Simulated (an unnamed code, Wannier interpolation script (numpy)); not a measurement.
## HfCo: Hall response at cheaper and tighter settings

Aim: repeat the whole chain for HfCo with tighter settings, and see what each step buys.

Main program and level: unnamed code; PBE, plane waves, spinors with spin–orbit coupling; Wannier interpolation.

Most raw output is cut from this account.

## (1) The structure

It takes space group Pm-3m (No. 221, cubic). Conventional cell: a = 3.164 Å, b = 3.164 Å, c = 3.164 Å, α = 90.00°, β = 90.00°, γ = 90.00°. Hf has 8 Co at 2.74 Å nearest. Co has 8 Hf at 2.74 Å nearest. Farther neighbours are not listed.

The cell is taken from the Crystallography Open Database. 

## (2) SCF on spinors, the unnamed code

Anomalous and spin Hall currents need spin–orbit coupling here, so the states are spinors from the start. The run fixes the density and the energy scale for the windows of the Wannier step. With the coupling on, the direction of the moments lowers the symmetry and decides which components may be finite. A path through the zone is solved too, as a test for the model.

Starting order: parallel moments, majority spin along (0.00, 0.00, 1.00).

File input.yaml:

```yaml
crystal:
  lattice:
    - [3.164, 0.0, 0.0]
    - [0.0, 3.164, 0.0]
    - [0.0, 0.0, 3.164]
  atoms:
    - { symbol: Hf, position: [0.5, 0.5, 0.5] }
    - { symbol: Co, position: [0.0, 0.0, 0.0], spin: 2.0, spin_axis: [0.0, 0.0, 1.0] }
kpoints:
  mp_grid: { grid: [5, 5, 5] }
  band_path:
    path:
      - [0.0, 0.0, 0.0]
      - [0.0, 0.5, 0.0]
      - [0.5, 0.5, 0.0]
      - [0.0, 0.0, 0.0]
      - [0.5, 0.5, 0.5]
      - [0.0, 0.5, 0.0]
    npoints: 15
scf:
  occupations: { method: fermi_dirac, width: 0.05 }
  n_extra_bands: 25
  max_iter: 120
hamiltonian:
  xc: pbe
  pseudopotentials: { kind: nc_fr }
magnetization:
  noncollinear: true
  spin_orbit: true
basis:
  ecutwfc: 910.0
output:
  write_bands: true
  eigenvalues: true
checkpoint:
  write: ck
```

Run with:

```console
$ dft run input.yaml --threads 2 --pin off --max-ram 5120MiB --backend cpu --events-out ev --progress --plain --runs-dir out
```

Wall time 33 s (2 threads of Arm Neoverse V2, shared host); peak memory 0.59 GiB.

Read from the output:

```yaml
fermi_energy: 16.92 eV
magnetization: 0.9129 μB
```

The run ends ferromagnetic, in the typed pattern.

The cutoff lies under the one recommended for these potentials, to save time; total energies need not be converged at it.

## (3) Overlaps and projections

The dense sums are done on a tight-binding model made from this coarse mesh. The frozen window covers the Fermi energy, where the model has to be best; the outer window reaches high to give the trial orbitals states to project on.

Trial orbitals: Hf 6s, Hf 6p, Hf 5d, Co 4s, Co 4p and Co 3d (36 spinor functions). The windows are counted from the Fermi energy of the run before: outer to 39.5 eV above it, frozen to 2.0 eV.

input.yaml, the sections that differ from step 2:

```yaml
kpoints:
  mp_grid: { grid: [5, 5, 5] }
checkpoint:
  read: ck
  post_process_only: true
output:
  wannier:
    kmesh: [4, 4, 4]
    projections:
      - { species: Hf, l: s, shell: 6 }
      - { species: Hf, l: p, shell: 6 }
      - { species: Hf, l: d, shell: 5 }
      - { species: Co, l: s, shell: 4 }
      - { species: Co, l: p, shell: 4 }
      - { species: Co, l: d, shell: 3 }
    seedname: w
    disentanglement:
      window: [8.71, 56.37]
      frozen_window: [8.71, 18.92]
      conv_tol: 1.0e-07
      mix: 0.5
    minimise: true
    conv_tol: 1.0e-05
    max_iter: 1500
    write_tb: true
    ahc: { kmesh: [16, 16, 16], sigma_tolerance_s_per_cm: 25.0 }
# crystal, scf, hamiltonian, magnetization, basis: as in step 2
```

Wall time 2.2 min (2 threads); peak memory 0.91 GiB; 4.4 min of CPU time.

Numbers from this step:

```
gauge-invariant spread                         : 28.77 Å²
total spread                                   : 34.75 Å²
line searches of the spread                    : 35
subspace iterations                            : 121
mean miss of frozen states between mesh points : 0.006923 eV
```

The run warns that some states missed the solver's threshold; the test on the path below shows whether that reached the model.

## (4) Berry-phase sums

The Berry curvature peaks sharply where spin–orbit coupling splits states near the Fermi energy, so the sum is repeated on finer meshes, and a temperature smooths the occupation step.

A script picks the subspace from the projections, lowers the spread by a short descent, and takes spin and orbital operators from the orthonormalised projections. Pairs of states closer than 0.02 eV are damped in the spin and orbital sums (the key broadening serves the optics alone). Meshes are rounded to multiples of the Wannier mesh, and the results are averaged over the point group, which imposes its zeros and equalities. The tops of the windows are set anew from the energies on the Wannier mesh. Vectors are given as (σ_yz, σ_zx, σ_xy). The axis is that of the majority spin, which the programs print as a positive magnetization (up less down electrons); the magnetic moment of electrons points against their spin, so papers that count along it give the other sign.

File berry.in:

```
seed = w
model = projections
fermi_energy = 16.91839
temperature = 200
threads = 2
electrons = 13
moments = -0.000 -0.000 -0.053  -0.000 0.000 0.988
meshes = 16 16 16  36 36 36  56 56 56
reduce_mesh = true
outer_window = 8.71 55.50
frozen_window = 8.71 18.92
subspace_iterations = 15
spread_steps = 150
start = atomic
broadening = 0.1
plane = -0.5 -0.5 -0.0  1 0 0  0 1 0
plane_points = 61
node_window = 0.2
node_mesh = 14
tight_binding_limit = true
bands_file = bands.tsv
path = 0 0 0  0 0.5 0  0.5 0.5 0  0 0 0  0.5 0.5 0.5  0 0.5 0
check_window = 1.5
```

Run with:

```console
$ python berry.py berry.in
```

The job ended after 55 s (2 threads; peak memory 0.33 GiB).

Counting electrons on the dense mesh moves the Fermi energy by +189 meV from the typed one; the mesh and smearing of the self-consistent run and the miss of the model all enter. All sums of the script use the moved value.

The model follows the run's bands within 1.5 eV of the Fermi energy to 17 meV r.m.s. and 111 meV at worst, inside the 50 and 400 meV that were set as limits.

On the meshes from coarse to fine the Hall conductivity along the spin axis at 200 K reads 205, 160 and 150 S/cm. The last step changes it by about 7 %.

On the meshes from coarse to fine the spin Hall component z:xy at 200 K reads 464, 397 and 356 (hbar/e) S/cm. The last step changes it by about 11 %, so the sum is not converged.

T = 200 K, mesh [56, 56, 56]. Table of anomalous Hall conductivity, xy by shift of the Fermi energy, zero at the neutral filling:

```tsv
shift of the Fermi energy (eV)	anomalous Hall conductivity, xy (S/cm)
-1.50	-340
-1.35	-1143
-1.20	-950
-1.05	-400
-0.95	-432
-0.80	-446
-0.65	-304
-0.50	-330
-0.35	-293
-0.20	-266
-0.05	102
0.00	150
0.05	690
0.20	-69.5
0.35	158
0.50	474
0.65	452
0.80	493
0.95	557
1.05	330
1.20	-146
1.35	-876
1.50	-252
```

T = 200 K, mesh [56, 56, 56]. Table of spin Hall conductivity, z:xy by shift of the Fermi energy, zero at the neutral filling:

```tsv
shift of the Fermi energy (eV)	spin Hall conductivity, z:xy ((hbar/e) S/cm)
-1.50	326
-1.35	587
-1.20	450
-1.05	277
-0.95	225
-0.80	224
-0.65	222
-0.50	214
-0.35	225
-0.20	252
-0.05	340
0.00	356
0.05	458
0.20	344
0.35	345
0.50	351
0.65	138
0.80	-274
0.95	-540
1.05	-652
1.20	-681
1.35	-510
1.50	-553
```

## (5) SCF on spinors, the unnamed code

The chain is run anew with the cutoff, the self-consistent mesh and the top of the frozen window raised together, so their effects aren't told apart.

Starting order: parallel moments, majority spin along (0.00, 0.00, 1.00).

input.yaml, the sections that differ from step 3:

```yaml
kpoints:
  mp_grid: { grid: [7, 7, 7] }
  band_path:
    path:
      - [0.0, 0.0, 0.0]
      - [0.0, 0.5, 0.0]
      - [0.5, 0.5, 0.0]
      - [0.0, 0.0, 0.0]
      - [0.5, 0.5, 0.5]
      - [0.0, 0.5, 0.0]
    npoints: 15
basis:
  ecutwfc: 1040.0
output:
  write_bands: true
  eigenvalues: true
checkpoint:
  write: ck
# crystal, scf, hamiltonian, magnetization: as in step 3
```

Run with:

```console
$ dft run input.yaml --threads 2 --pin off --max-ram 5120MiB --backend cpu --events-out ev --progress --plain --runs-dir out
```

It took 66 s on 2 threads; peak memory 0.69 GiB; 2.2 min of CPU time.

Read from the output:

- Fermi energy: 17.14 eV
- magnetization: 0.7862 μB

The run ends ferromagnetic, in the typed pattern.

Against the run before, the free energy moves by -399 meV an atom.

## (6) Overlaps and projections

The Wannier step is made anew for this run.

Trial orbitals: Hf 6s, Hf 6p, Hf 5d, Co 4s, Co 4p and Co 3d (36 spinor functions). The windows are counted from the Fermi energy of the run before: outer to 39.5 eV above it, frozen to 3.0 eV.

input.yaml, the sections that differ from step 5:

```yaml
kpoints:
  mp_grid: { grid: [7, 7, 7] }
checkpoint:
  read: ck
  post_process_only: true
output:
  wannier:
    kmesh: [4, 4, 4]
    projections:
      - { species: Hf, l: s, shell: 6 }
      - { species: Hf, l: p, shell: 6 }
      - { species: Hf, l: d, shell: 5 }
      - { species: Co, l: s, shell: 4 }
      - { species: Co, l: p, shell: 4 }
      - { species: Co, l: d, shell: 3 }
    seedname: w
    disentanglement:
      window: [8.71, 56.59]
      frozen_window: [8.71, 20.14]
      conv_tol: 1.0e-07
      mix: 0.5
    minimise: true
    conv_tol: 1.0e-05
    max_iter: 1500
    write_tb: true
    ahc: { kmesh: [16, 16, 16], sigma_tolerance_s_per_cm: 50.0 }
# crystal, scf, hamiltonian, magnetization, basis: as in step 5
```

Elapsed: 3.3 min, on 2 threads; peak memory 1 GiB; 6.5 min of CPU time.

This step gave:

```
gauge-invariant spread                         : 29.01 Å²
total spread                                   : 35.36 Å²
line searches of the spread                    : 34
subspace iterations                            : 95
mean miss of frozen states between mesh points : 0.009067 eV
```

The run warns that some states missed the solver's threshold; the test on the path below shows whether that reached the model.

## (7) Sums over the zone

The script again builds its own model from the overlaps and sums it.

File berry.in:

```
seed = w
model = projections
fermi_energy = 17.14191
temperature = 200
threads = 2
electrons = 13
moments = 0.000 -0.000 -0.048  0.000 -0.000 0.860
meshes = 16 16 16  36 36 36  56 56 56
reduce_mesh = true
outer_window = 8.71 55.46
frozen_window = 8.71 20.14
subspace_iterations = 15
spread_steps = 150
start = atomic
broadening = 0.05
plane = -0.0 -0.5 -0.5  0 1 0  0 0 1
plane_points = 61
node_window = 0.2
node_mesh = 14
tight_binding_limit = true
bands_file = bands.tsv
path = 0 0 0  0 0.5 0  0.5 0.5 0  0 0 0  0.5 0.5 0.5  0 0.5 0
check_window = 1.5
```

Run with:

```console
$ python berry.py berry.in
```

It took 55 s on 2 threads; peak memory 0.34 GiB.

Counting electrons on the dense mesh moves the Fermi energy by -42 meV from the typed one; the mesh and smearing of the self-consistent run and the miss of the model all enter. All sums of the script use the moved value.

The model follows the run's bands within 1.5 eV of the Fermi energy to 17 meV r.m.s. and 99 meV at worst, inside the 50 and 400 meV that were set as limits.

On the meshes from coarse to fine the Hall conductivity along the spin axis at 200 K reads 588, 479 and 360 S/cm. The last step changes it by about 33 %, so the sum is not converged.

On the meshes from coarse to fine the spin Hall component z:xy at 200 K reads 587, 455 and 482 (hbar/e) S/cm. The last step changes it by about 6 %.

## (8) SCF on spinors, the unnamed code

The chain is run anew with the cutoff, the self-consistent mesh, the Wannier mesh and the top of the frozen window raised together, so their effects aren't told apart.

Starting order: parallel moments, majority spin along (0.00, 0.00, 1.00).

input.yaml, the sections that differ from step 6:

```yaml
kpoints:
  mp_grid: { grid: [8, 8, 8] }
  band_path:
    path:
      - [0.0, 0.0, 0.0]
      - [0.0, 0.5, 0.0]
      - [0.5, 0.5, 0.0]
      - [0.0, 0.0, 0.0]
      - [0.5, 0.5, 0.5]
      - [0.0, 0.5, 0.0]
    npoints: 15
basis:
  ecutwfc: 1310.0
output:
  write_bands: true
  eigenvalues: true
checkpoint:
  write: ck
# crystal, scf, hamiltonian, magnetization: as in step 6
```

Run with:

```console
$ dft run input.yaml --threads 2 --pin off --max-ram 5120MiB --backend cpu --events-out ev --progress --plain --runs-dir out
```

The job ended after 2.5 min (2 threads; peak memory 1.1 GiB).

Read from the output:

| Quantity | Value |
| --- | --- |
| Fermi energy | 17.06 eV |
| magnetization | 0.9176 μB |

The run ends ferromagnetic, in the typed pattern.

Against the run before, the free energy moves by -64 meV an atom.

## (9) Wannier functions

Trial orbitals: Hf 6s, Hf 6p, Hf 5d, Co 4s, Co 4p and Co 3d (36 spinor functions). The windows are counted from the Fermi energy of the run before: outer to 39.5 eV above it, frozen to 4.0 eV.

input.yaml, the sections that differ from step 8:

```yaml
kpoints:
  mp_grid: { grid: [8, 8, 8] }
checkpoint:
  read: ck
  post_process_only: true
output:
  wannier:
    kmesh: [5, 5, 5]
    projections:
      - { species: Hf, l: s, shell: 6 }
      - { species: Hf, l: p, shell: 6 }
      - { species: Hf, l: d, shell: 5 }
      - { species: Co, l: s, shell: 4 }
      - { species: Co, l: p, shell: 4 }
      - { species: Co, l: d, shell: 3 }
    seedname: w
    disentanglement:
      window: [8.7, 56.51]
      frozen_window: [8.7, 21.06]
      conv_tol: 1.0e-07
      mix: 1.0
    minimise: true
    conv_tol: 1.0e-05
    max_iter: 1500
    write_tb: true
    ahc: { kmesh: [15, 15, 15], sigma_tolerance_s_per_cm: 10.0 }
# crystal, scf, hamiltonian, magnetization, basis: as in step 8
```

Run time: 3.4 min. Hardware: 2 threads; peak memory 1.5 GiB; 6.7 min of CPU time.

This step gave:

* gauge-invariant spread: 30.42 Å²
* total spread: 37.41 Å²
* line searches of the spread: 40
* subspace iterations: 61
* mean miss of frozen states between mesh points: 0.003092 eV

The run warns that some states missed the solver's threshold; the test on the path below shows whether that reached the model.

## (10) Sums over the zone

File berry.in:

```
seed = w
model = projections
fermi_energy = 17.05873
temperature = 200
threads = 2
electrons = 13
moments = -0.000 -0.000 -0.063  0.000 0.000 1.012
meshes = 15 15 15  35 35 35  50 50 50
reduce_mesh = true
outer_window = 8.7 56.18
frozen_window = 8.7 21.06
subspace_iterations = 15
spread_steps = 150
start = atomic
broadening = 0.05
plane = -0.5 -0.0 -0.5  1 0 0  0 0 1
plane_points = 61
node_window = 0.2
node_mesh = 14
tight_binding_limit = true
bands_file = bands.tsv
path = 0 0 0  0 0.5 0  0.5 0.5 0  0 0 0  0.5 0.5 0.5  0 0.5 0
check_window = 1.5
```

Run with:

```console
$ python berry.py berry.in
```

Wall time 83 s (2 threads); peak memory 0.57 GiB.

Counting electrons on the dense mesh moves the Fermi energy by +31 meV from the typed one; the mesh and smearing of the self-consistent run and the miss of the model all enter. All sums of the script use the moved value.

The model follows the run's bands within 1.5 eV of the Fermi energy to 7.2 meV r.m.s. and 33 meV at worst, inside the 50 and 400 meV that were set as limits.

On the meshes from coarse to fine the Hall conductivity along the spin axis at 200 K reads 83, -843 and -185 S/cm. The last step changes it by about 355 %, so the sum is not converged.

On the meshes from coarse to fine the spin Hall component z:xy at 200 K reads 397, 283 and 306 (hbar/e) S/cm. The last step changes it by about 7 %.

## (11) The runs together

```tsv
run	Hall conductivity along the spin axis (S/cm)	spin Hall conductivity ((hbar/e) S/cm)	miss along the path near the Fermi energy, r.m.s. (eV)	core-minutes
910 eV, SCF 5×5×5, Wannier 4×4×4	150	356	0.0175	7.4
1040 eV, SCF 7×7×7, Wannier 4×4×4	360	482	0.0168	11
1310 eV, SCF 8×8×8, Wannier 5×5×5	-185	306	0.00716	15
```

The runs together. Table of anomalous Hall conductivity by shift of the Fermi energy, zero at the neutral filling:

```tsv
shift of the Fermi energy (eV)	910 eV, SCF 5×5×5, Wannier 4×4×4 (S/cm)	1040 eV, SCF 7×7×7, Wannier 4×4×4 (S/cm)	1310 eV, SCF 8×8×8, Wannier 5×5×5 (S/cm)
-1.50	-340	-42.6	-663
-1.40	-879	-117	-660
-1.35	-1143	-555	-948
-1.25	-1204	-1413	-1168
-1.20	-950	-1362	-852
-1.10	-564	-918	-475
-1.00	-406	-622	-318
-0.95	-432	-509	-333
-0.85	-549	-423	-394
-0.75	-461	-397	-430
-0.70	-399	-382	-286
-0.60	-329	-295	-292
-0.55	-276	-256	-274
-0.45	-342	-329	-299
-0.35	-293	-298	-278
-0.30	-301	-271	-284
-0.20	-266	-212	-248
-0.10	-42.8	-77.9	-237
-0.05	102	124	-218
0.00	150	360	-185
0.05	690	341	-118
0.10	755	129	583
0.20	-69.5	80.6	22.1
0.30	49	224	160
0.35	158	486	202
0.45	523	459	628
0.55	352	324	449
0.60	204	270	419
0.70	237	436	433
0.75	355	354	521
0.85	606	541	525
0.95	557	482	457
1.00	488	363	396
1.10	181	73.8	125
1.20	-146	-1120	-81.3
1.25	-315	-1022	-98.5
1.35	-876	-184	-205
1.40	-396	-215	-292
1.50	-252	-121	-210
```

## (12) Outcome

```json
{"Hall conductivity along the spin axis, 910 eV, SCF 5×5×5, Wannier 4×4×4": "150 S/cm, in doubt", "Hall conductivity along the spin axis, 1040 eV, SCF 7×7×7, Wannier 4×4×4": "360 S/cm, in doubt", "Hall conductivity along the spin axis, 1310 eV, SCF 8×8×8, Wannier 5×5×5": "-185 S/cm, in doubt"}
```

**Reading.** From the first to the last of the runs compared the Hall conductivity along the spin axis goes from 150 to -185 S/cm, at 2.0 times the cost; the last two runs differ by about 545, less than the last mesh step of their own sums (657), so at the Fermi energy no effect of these settings is shown. In doubt for 910 eV, SCF 5×5×5, Wannier 4×4×4: the Hall value (on a common mesh another Wannier model of this state gives -12.3 against 160 for one component) and the spin Hall value (not converged in the mesh). In doubt for 1040 eV, SCF 7×7×7, Wannier 4×4×4: the Hall value (not converged in the mesh). In doubt for 1310 eV, SCF 8×8×8, Wannier 5×5×5: the Hall value (not converged in the mesh) and the spin Hall value (on the coarsest mesh the averaging over the point group removed a part that isn't small against it). The spin Hall value goes 356? → 482 → 306? (? marks a value in doubt). The net moment goes 0.91 → 0.79 → 0.92 μB, and the miss along the path 17 → 17 → 7.2 meV. Only the intrinsic part is computed; wherever there are carriers, scattering adds side-jump and skew parts of either sign. The typed magnetic state was kept; it was not shown to be the lowest, and a real sample may order otherwise.

[Logs and program files are shortened in this print: banners, set-up blocks, solver, clock and traceback lines can be left out without a mark of their own.]

[Logs are printed without paths, hosts, clocks, repeated set-up lines and the standing remarks that a program may print on its own settings, such as how far it seeks lower states.]

[Hosts, paths, dates, database ids (printed as entryN), source tags and the programs' standing remarks are cut or masked in the printed files.]

[Where a cell is said to come from a database of computed structures, the database is the Materials Project.]

[Lattice constants of own cells that a recipe calls measured were typed without a cited source.]
